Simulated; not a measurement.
# GaP (F-43m): the host for defect calculations

Before any defect goes in: GaP (F-43m) at rest, and how it screens a charge.

Program: an electronic-structure code. Level of theory: plane-wave PAW DFT, r2SCAN; relaxation of the host's cell and atoms; PAW set soft_1, in the first sound run; inputs show where later runs differ. Results are calculated unless marked as measured.

**1. Starting point**

Symmetry: F-43m, No. 216, cubic system. The conventional cell has a = 5.452 Å, b = 5.452 Å, c = 5.452 Å, α = 90.00°, β = 90.00°, γ = 90.00°. Nearest to Ga lie 4 P at 2.36 Å. Nearest to P lie 4 Ga at 2.36 Å. Farther neighbours are not listed.

**2. Host cell relaxation**

Lattice and positions are set free, within the symmetry that the program keeps.

cell/input.yaml reads:

```yaml
crystal:
  lattice:
    - [0.0, 2.7258125, 2.7258125]
    - [2.7258125, 0.0, 2.7258125]
    - [2.7258125, 2.7258125, 0.0]
  atoms:
    - { symbol: Ga, position: [0.0, 0.0, 0.0] }
    - { symbol: P, position: [0.75, 0.75, 0.75] }
basis:
  ecutwfc: 500
  xc_grid: 2
hamiltonian:
  xc: r2scan
  pseudopotentials: { kind: paw, paw: { folder: soft_1 } }
kpoints:
  mp_grid: { grid: [9, 9, 9] }
scf:
  occupations: { method: fixed }
  max_iter: 100
relax:
  f_tol: 0.005
  max_steps: 60
  cell: {}
output:
  forces: true
  stress: true
checkpoint:
  write: "../cell.run"
  compress: false
  write_wavefunctions: false
  write_every: 100000
```

Run with:

```bash
dft run input.yaml --threads 32 --pin off --max-ram 84787MiB --backend cuda --events-out ev --progress --plain --runs-dir out --max-vram 78GiB
```

Numbers of over 12 decimals in the logs are rounded to 6 here.

The log of the run:

```text
[... repeated set-up lines and file paths are left out, and long positions are rounded to six places ...]
Engine: dft, aarch64-unknown-linux-gnu
Pseudopotentials: kind: paw
Pseudopotential: Ga, paw, valence charge 13, recommended cutoff 500 eV (meta_gga), soft_1/Ga.paw
Pseudopotential: P, paw, valence charge 5, recommended cutoff 500 eV (meta_gga), soft_1/P.paw
Functional definition: r2SCAN
  parameter k0 = 0.174
  parameter k1 = 0.065
  parameter a1 = 4.9479
  exchange = r2scan_x(k0 = k0, k1 = k1, a1 = a1)
  correlation = r2scan_c
device memory: the entry about to start is reckoned to put 1.1 GiB on a device that reports 177.7 GiB free (of which the cap on the GPU budget leaves the run 78.0 GiB)
GPU FFT provider: cuFFT
GPU libraries: cuBLAS 13.8.1, cuFFT 12.4.0, cuSOLVER 12.3.2
GPU matrix products: emulated (plane waves: as basis.precision tells), large ones in fixed point in workspaces of 1.00 GiB
Crystal: 2 atoms, lattice volume = 40.506 Å³
Basis set: ecut = 500 eV, 965 PW (Γ), exchange–correlation on 60×60×60 points (8 copies of the dense FFT grid, shifted against one another)
Bands: 13, of which v1, the nominal top of the filled ones, is band 9 counted from 1 (8 counted from 0)
Symmetry: 24 space group operations
Space group: F-43m (ITA 216), of the structure as read, at distance tolerance 3.4e-5 Å
k-points: 35 of 729 (time reversal used)
Non-local potential: Ga, projectors of the file, l = 0: 2, l = 1: 2, l = 2: 3, l = 3: 1
Non-local potential: P, projectors of the file, l = 0: 2, l = 1: 2, l = 2: 1
PAW form: soft (Blöchl's): semilocal exchange-correlation on the pseudo side does not see the compensation charge
PAW frozen core: Ga, regenerated for the run's functional (the file was generated under x = pbe(κ = 0.804, μ = 0.219515), c = pbe(β = 0.066725))
PAW frozen core: P, regenerated for the run's functional (the file was generated under x = pbe(κ = 0.804, μ = 0.219515), c = pbe(β = 0.066725))
PAW one-centre angular grid: Ga, 590 points (default); XC on 160 Gauss nodes
PAW one-centre angular grid: P, 302 points (default); XC on 160 Gauss nodes
Initial density: superposition of atomic densities (chi_scale 0.1, normalization cell, long waves kept (reshape's long-wave potential 0.00 eV rms))
Initial wavefunctions: pseudopotential atomic-orbital guess
GPU buffer pool allocated for 27000 grid points (all kernels)
GPU transforms: local potential and band sums: pruned to the plane-wave sphere, on 30×30×30
Functional: x = r2scan, c = r2scan; τ floored in thin density (d = 2e-4 eV/Å³)
SCF iter   1: F=—  HF=-4550.487017 eV  |Δ(HF+E_count)|=         —  Δρ=5.00e-2  dr2=6.68e-1  dr2_τ=1.70e-2  Hψ=2442
preconditioner: auto → none  [insulator: Δε(μ)=2.106 eV  Ē_g=16.230 eV  n_scr=14 (ndim 8)  ℏωp=24.8 eV  f_vac=0.000  ε∞_Penn≈3.3]
SCF iter   2: F=—  HF=-4550.468017 eV  |Δ(HF+E_count)|=   1.90e-2  Δρ=2.32e-2  dr2=1.07e-1  dr2_τ=8.48e-4  Hψ=844
SCF iter   3: F=—  HF=-4550.491845 eV  |Δ(HF+E_count)|=   2.38e-2  Δρ=5.32e-3  dr2=8.04e-3  dr2_τ=4.21e-4  Hψ=537
SCF iter   4: F=—  HF=-4550.491161 eV  |Δ(HF+E_count)|=   6.84e-4  Δρ=8.18e-4  dr2=1.40e-4  dr2_τ=1.82e-6  Hψ=659
SCF iter   5: F=—  HF=-4550.491098 eV  |Δ(HF+E_count)|=   6.26e-5  Δρ=1.88e-4  dr2=1.48e-5  dr2_τ=2.49e-7  Hψ=846
SCF iter   6: F=—  HF=-4550.491118 eV  |Δ(HF+E_count)|=   2.00e-5  Δρ=7.10e-5  dr2=2.52e-6  dr2_τ=1.21e-8  Hψ=763
SCF iter   7: F=-4550.491117 eV  HF=-4550.491117 eV  |Δ(HF+E_count)|=   8.38e-7  Δρ=1.23e-5  dr2=9.19e-8  dr2_τ=3.05e-10  Hψ=2129
SCF 1 converged in 7 iterations: F = -4550.491117 eV  dr2 = 9.19e-8
  greatest PAW one-centre occupation: 0.993 electrons in one spin orbital (limit 2), on the Ga atom at site 0 (counted from 0), in its partial waves of l = 2
relax step   1: F+E_penalty+E_count = -4550.49111727 eV  Δ(F+E_penalty+E_count) = +0.000e0 eV  max|allowed force component| = 1.295e-16 eV/Å  Δτ_max = 0.0000 Å  P = +0.006 GPa  Ω = 40.506 Å³  (7 SCF iters, dr2 threshold 1.00e-7 eV, accepted)
Initial density: handed on by an earlier stage of this run
Initial wavefunctions: pseudopotential atomic-orbital guess (no wavefunctions were taken with the density)
iter 1 solved again at ethr=1.41e-6 eV; its pass at ethr=3.10e-3 eV (dr2=2.55e-4 eV) is discarded
SCF iter   1: F=—  HF=-4550.491092 eV  |Δ(HF+E_count)|=         —  Δρ=1.19e-5  dr2=7.43e-8  dr2_τ=3.16e-10  Hψ=3638
eigensolver tolerance schedule: the retry pair's looser diagonalisation over-reported the residual by 3426.52 of it (diagonalisation noise at an unbounded share of the residual, at the tolerance the schedule requests for it); [...]
SCF iter   2: F=—  HF=-4550.491117 eV  |Δ(HF+E_count)|=   2.52e-5  Δρ=8.08e-6  dr2=9.52e-9  dr2_τ=3.52e-10  Hψ=1081
SCF iter   3: F=—  HF=-4550.491117 eV  |Δ(HF+E_count)|=  5.09e-11  Δρ=3.35e-6  dr2=1.77e-9  dr2_τ=4.58e-11  Hψ=649
SCF iter   4: F=—  HF=-4550.491117 eV  |Δ(HF+E_count)|=   2.26e-9  Δρ=1.16e-6  dr2=2.18e-10  dr2_τ=2.80e-12  Hψ=774
SCF iter   5: F=-4550.491117 eV  HF=-4550.491117 eV  |Δ(HF+E_count)|=  8.73e-11  Δρ=1.70e-7  dr2=4.49e-12  dr2_τ=9.94e-14  Hψ=3588
SCF 2 converged in 5 iterations: F = -4550.491117 eV  dr2 = 4.49e-12
relax step   2: F+E_penalty+E_count = -4550.49111736 eV  Δ(F+E_penalty+E_count) = -8.316e-8 eV  max|allowed force component| = 1.295e-16 eV/Å  Δτ_max = 0.0000 Å  P = +0.006 GPa  Ω = 40.506 Å³  stress off target by 6.22e-3 GPa  SCF on the basis re-selected at this cell (its energy is not comparable with the rows above)  (5 SCF iters)
basis re-selected at this cell: Δ(F+E_penalty+E_count) = -8.316e-8 eV, ΔP = +0.000 GPa vs the last step (what re-selecting the basis moved, of the pressure what is left beyond the Pulay correction that the steps carried, after the strain that the cell walked [...]
SCF converged after 5 iterations
Free energy (F): -4550.491117 eV
Harris-Foulkes:  -4550.491117 eV  (|F-HF|=1.82e-12)
Internal energy: -4550.491117 eV  (E = F + TS)
E sigma→0 (E₀):  -4550.491117 eV
Fermi energy:    6.875439 eV
--- Per-component energies (eV) ---
  E_band       = -67.879847
  E_kinetic    = 180.066707
  E_local      = -1678.140361  (includes V_loc(G=0)·N_el)
  E_nonlocal   = -59.009173
  E_hartree    = 1018.548268
  E_xc         = -125.718703
  E_vxc        = -123.117283  (∫ρ·V_xc dr)
  E_paw        = -2573.119914  (= ΣΔE_a)
  E_vpaw       = -430.670609  (= ΣTr[D̂ρ^β])
  E_aug_tail   = 0.000030  (compensation charges beyond the density's cutoff)
  E_vtau       = 5.894370  (kinetic-family band-sum trace: ∫τ·v_τ [+ j·A + Jᵃ·Aᵃ] dr)
  E_ewald      = -1312.374066
  E_core_change = -0.743908  (= ΣΔE_core)
  E_smearing   = -0.000000  (= −TS)
  E_closure    = -0.000000  (closes the sum)
  Σ components = -4550.491117   (vs F -4550.491117, Δ=0.00e0)
--- Forces (eV/Å), atoms counted from 1 ---
  atom   1  Ga     0.00000000    -0.00000000    -0.00000000
  atom   2  P      0.00000000     0.00000000     0.00000000
  max |Σ_I F_I| component: 3.33e-16 eV/Å
--- Stress (GPa, compression-positive) ---
        0.006220       0.000000      -0.000000
        0.000000       0.006220       0.000000
       -0.000000       0.000000       0.006220
  P = ⅓ Tr σ = 0.0062 GPa (0.062 kbar)
--- Band table (eV; the first three rows and the last of 35) ---
  k-point 0: bands = ["-8.0976", "-8.0976", "-8.0976", "-7.9858", [... 5 left out ...] "9.2367", "11.0498", "11.0498", "11.0498"]
  k-point 1: bands = ["-8.1109", "-8.0936", "-8.0936", "-7.9859", [... 5 left out ...] "9.7575", "11.3487", "11.3487", "11.5605"]
  [... further k-points left out ...]
--- Relaxed structure (1 steps of the walk, 1 accepted, 1 SCFs on fresh bases) ---
  F+E_penalty+E_count = -4550.49111736 eV   max|allowed force component| = 1.295e-16 eV/Å   (the final SCF, on the basis selected at the relaxed cell)
  cell:  # Å, volume = 40.5059 Å³
    - [0.0, 2.7258125, 2.7258125]
    - [2.7258125, 0.0, 2.7258125]
    - [2.7258125, 2.7258125, 0.0]
  atoms:
    - { symbol: Ga, position: [0.0, 0.0, 0.0] }
    - { symbol: P, position: [0.75, 0.75, 0.75] }
```

The job ended after 1.3 s (1 × NVIDIA GB200 with 32 threads of Arm Neoverse V2, shared host; peak memory 0.97 GiB).

Little changed from the start: no atom moved by 0.005 Å and no cell edge by 0.1 %.

This step gave:

| Quantity | Value |
| --- | --- |
| pressure | 0.006220 GPa |

**3. Dielectric tensors of the host**

The response to a uniform electric field gives the electronic dielectric tensor.

This step: plane-wave PAW DFPT, PBEsol; dielectric tensors, Born charges and zone-centre modes of the host; PAW set soft_1.

eps/input.yaml reads:

```yaml
crystal:
  lattice:
    - [0.0, 2.7258125, 2.7258125]
    - [2.7258125, 0.0, 2.7258125]
    - [2.7258125, 2.7258125, 0.0]
  atoms:
    - { symbol: Ga, position: [0.0, 0.0, 0.0] }
    - { symbol: P, position: [0.75, 0.75, 0.75] }
basis:
  ecutwfc: 420
hamiltonian:
  xc: pbesol
  pseudopotentials: { kind: paw, paw: { folder: soft_1 }, xc_functional: pbe }
kpoints:
  mp_grid: { grid: [8, 8, 8] }
scf:
  occupations: { method: fixed }
  max_iter: 100
phonons:
  method: dfpt
  dielectric: true
  rigid_motions: translations
```

The log of the run:

```text
[...]
GPU FFT provider: cuFFT
GPU libraries: cuBLAS 13.8.1, cuFFT 12.4.0, cuSOLVER 12.3.2
[...]
Crystal: 2 atoms, lattice volume = 40.506 Å³
Basis set: ecut = 420 eV, 749 PW (Γ), exchange–correlation on 54×54×54 points (8 copies of the dense FFT grid, shifted against one another)
Bands: 13, of which v1, the nominal top of the filled ones, is band 9 counted from 1 (8 counted from 0)
Symmetry: 24 space group operations
k-points: 95 of 512 (irreducible under 4 space group operations, time reversal used)
[...]
GPU buffer pool allocated for 19683 grid points (all kernels)
[...]
SCF iter   1: F=—  HF=-4484.212438 eV  |Δ(HF+E_count)|=         —  Δρ=4.46e-2  dr2=6.19e-1  Hψ=6684
[...]
SCF iter   8: F=-4484.058270 eV  HF=-4484.058270 eV  |Δ(HF+E_count)|=   2.79e-9  Δρ=2.56e-7  dr2=1.70e-11  Hψ=11144
SCF 1 converged in 8 iterations: F = -4484.058270 eV  dr2 = 1.70e-11
[...]
the response reads at least the filled bands of the reference SCF and the lowest empty band at each k-point, and that SCF's band table does not vouch for those bands. The notice of the band table in this run's record says why
DFPT response loops at Γ: preconditioner auto → none (the input reference at scf.mixing.eps_inf says where Resta's filter doesn't serve); β = 0.50; Broyden in place of MSR1
── the response to a field inside a basis, on 10×10×10 k-points: an SCF that follows is theirs, and a resumed run solves both again ──
Bands: 10, of which v1, the nominal top of the filled ones, is band 9 counted from 1 (8 counted from 0)
k-points: 110
[...]
Eigensolver: Dense (110 Hₖ)
SCF iter   1: F=—  HF=-4484.060196 eV  |Δ(HF+E_count)|=         —  Δρ=1.60e-4  dr2=9.31e-6
[...]
SCF iter   4: F=-4484.060193 eV  HF=-4484.060193 eV  |Δ(HF+E_count)|=   6.38e-8  Δρ=7.84e-6  dr2=2.19e-8
SCF 1 converged in 4 iterations: F = -4484.060193 eV  dr2 = 2.19e-8
[...]
WARN: field response: ε∞ stands inside a basis, on 10×10×10 points; [...]
SCF converged after 8 iterations
Free energy (F): -4484.058270 eV
[...]
Internal energy: -4484.058270 eV  (E = F + TS)
E sigma→0 (E₀):  -4484.058270 eV
Fermi energy:    6.973867 eV
[...]
--- Band table (eV; the first three rows and the last of 95) ---
[...]
[... further k-points left out ...]
--- Phonons (Γ-DFPT): 2 representative perturbations + reference, on 95 of 512 k-points (Σ response iterations 12) ---
  k mesh reduced under 4 symmetry operations, with k and −k counted as one. Each operation leaves every solved perturbation unchanged. A smaller set is not considered because the run solves the response to a homogeneous field
  ASR residual: 2.452e-4 → 0.000e0 eV/Å²; symmetrization residual: 9.352e-7 eV/Å²
  ASR residual per site (eV/Å²): 2.45e-4 9.22e-5
  Γ frequencies (cm⁻¹): 0.00 0.00 0.00 354.06 354.06 354.06
  ε∞ (high-frequency dielectric tensor):
       10.681431     0.000000    -0.000000
        0.000000    10.681431     0.000000
       -0.000000     0.000000    10.681431
  ε⁰ (static dielectric tensor: ions relaxed, cell fixed):
       12.715333     0.000000     0.000000
        0.000000    12.715333     0.000000
        0.000000     0.000000    12.715333
  ε⁰ − ε∞ (ionic part):
        2.033902    -0.000000     0.000000
       -0.000000     2.033902    -0.000000
        0.000000    -0.000000     2.033902
  softest optical mode at Γ: 354.06 cm⁻¹; the repairs (sum rule, projections) moved no ω² at Γ by more than (1.00 cm⁻¹)²
  Born effective charges Z* (e; rows j = field, columns β = displacement):
    site 0:
         2.12159   -0.00000    0.00000
         0.00000    2.12159    0.00000
         0.00000    0.00000    2.12159
    site 1:
        -2.12159    0.00000   -0.00000
        -0.00000   -2.12159   -0.00000
        -0.00000   -0.00000   -2.12159
  Z* charge neutrality: 1.565e-4 e pre-enforcement
  solved inside a basis spanned on kpoints, on 10×10×10 k-points transformed towards the longest dipole: ε∞ is read to err by 2.9e-2, Z* by 1.4e-2 e (field_mesh: kpoints solves on kpoints); Z* is corrected for what the basis lacks
  optical modes at Γ without the LO–TO term, one row a degenerate level:
      ω (cm⁻¹)  modes    IR ((D/Å)²/amu)
        354.06      3            14.5262
  optical modes at Γ + LO–TO along q̂ = [1.0000, 0.0000, 0.0000]:
      ω (cm⁻¹)  modes    IR ((D/Å)²/amu)
        354.06      2             9.6842
        386.30      1             4.8421
  optical modes at Γ + LO–TO along q̂ = [0.0000, 1.0000, 0.0000]:
      ω (cm⁻¹)  modes    IR ((D/Å)²/amu)
        354.06      2             9.6842
        386.30      1             4.8421
  optical modes at Γ + LO–TO along q̂ = [0.0000, 0.0000, 1.0000]:
      ω (cm⁻¹)  modes    IR ((D/Å)²/amu)
        354.06      2             9.6842
        386.30      1             4.8421
```

The job ended after 5.2 s (1 × NVIDIA GB200 with 32 threads; peak memory 1.4 GiB).

Electronic dielectric tensor:

```
10.68  0.00  0.00
 0.00 10.68  0.00
 0.00  0.00 10.68
```

Static dielectric tensor:

```
12.72  0.00  0.00
 0.00 12.72  0.00
 0.00  0.00 12.72
```

The electronic dielectric tensor is isotropic, 10.68. The static dielectric tensor is isotropic, 12.72.

**4. Host on a dense mesh**

This step: plane-wave PAW DFT, r2SCAN; single point of the defect-free host, a test of the k-point sampling; PAW set soft_1.

dense/input.yaml reads:

```yaml
crystal:
  lattice:
    - [0.0, 2.7258125, 2.7258125]
    - [2.7258125, 0.0, 2.7258125]
    - [2.7258125, 2.7258125, 0.0]
  atoms:
    - { symbol: Ga, position: [0.0, 0.0, 0.0] }
    - { symbol: P, position: [0.75, 0.75, 0.75] }
basis:
  ecutwfc: 500
  xc_grid: 2
hamiltonian:
  xc: r2scan
  pseudopotentials: { kind: paw, paw: { folder: soft_1 } }
kpoints:
  mp_grid: { grid: [9, 9, 9] }
scf:
  occupations: { method: fermi_dirac, width: 0.01 }
  max_iter: 100
  lower_state_search: "off"
checkpoint:
  write: "../dense.run"
  compress: false
  write_wavefunctions: false
  write_every: 100000
```

The log of the run:

```text
[...]
GPU FFT provider: cuFFT
GPU libraries: cuBLAS 13.8.1, cuFFT 12.4.0, cuSOLVER 12.3.2
[...]
Crystal: 2 atoms, lattice volume = 40.506 Å³
Basis set: ecut = 500 eV, 965 PW (Γ), exchange–correlation on 60×60×60 points (8 copies of the dense FFT grid, shifted against one another)
Bands: 13, of which v1, the nominal top of the filled ones, is band 9 counted from 1 (8 counted from 0)
Symmetry: 24 space group operations
[...]
k-points: 35 of 729 (time reversal used)
[...]
GPU buffer pool allocated for 27000 grid points (all kernels)
[...]
SCF iter   1: F=-4550.404312 eV  HF=-4550.486929 eV  |Δ(HF+E_count)|=         —  Δρ=5.00e-2  dr2=6.68e-1  dr2_τ=1.70e-2  Hψ=3359
[...]
SCF iter   8: F=-4550.491117 eV  HF=-4550.491117 eV  |Δ(HF+E_count)|=   4.21e-8  Δρ=1.35e-6  dr2=1.19e-9  dr2_τ=5.69e-12  Hψ=1060
SCF 1 converged in 8 iterations: F = -4550.491117 eV  dr2 = 1.19e-9
[...]
SCF converged after 8 iterations
Free energy (F): -4550.491117 eV
[...]
Internal energy: -4550.491117 eV  (E = F + TS)
E sigma→0 (E₀):  -4550.491117 eV
Fermi energy:    7.798732 eV
[...]
```

Run time: 1.1 s. Hardware: 1 × NVIDIA GB200 with 32 threads; peak memory 1 GiB; 2 s of CPU time.

(Continued in part 2 of 2.)

[Logs are printed without paths, hosts, clocks, repeated set-up lines and the standing remarks that a program may print on its own settings, such as how far it seeks lower states.]

[Hosts, paths, dates, database ids (printed as entryN), source tags and the programs' standing remarks are cut or masked in the printed files.]

[Runs of the host that timed out are not shown.]

[For some hosts the program warned that the k-mesh of the response run may be too coarse for force constants and the static dielectric constant; such warnings are not always shown.]
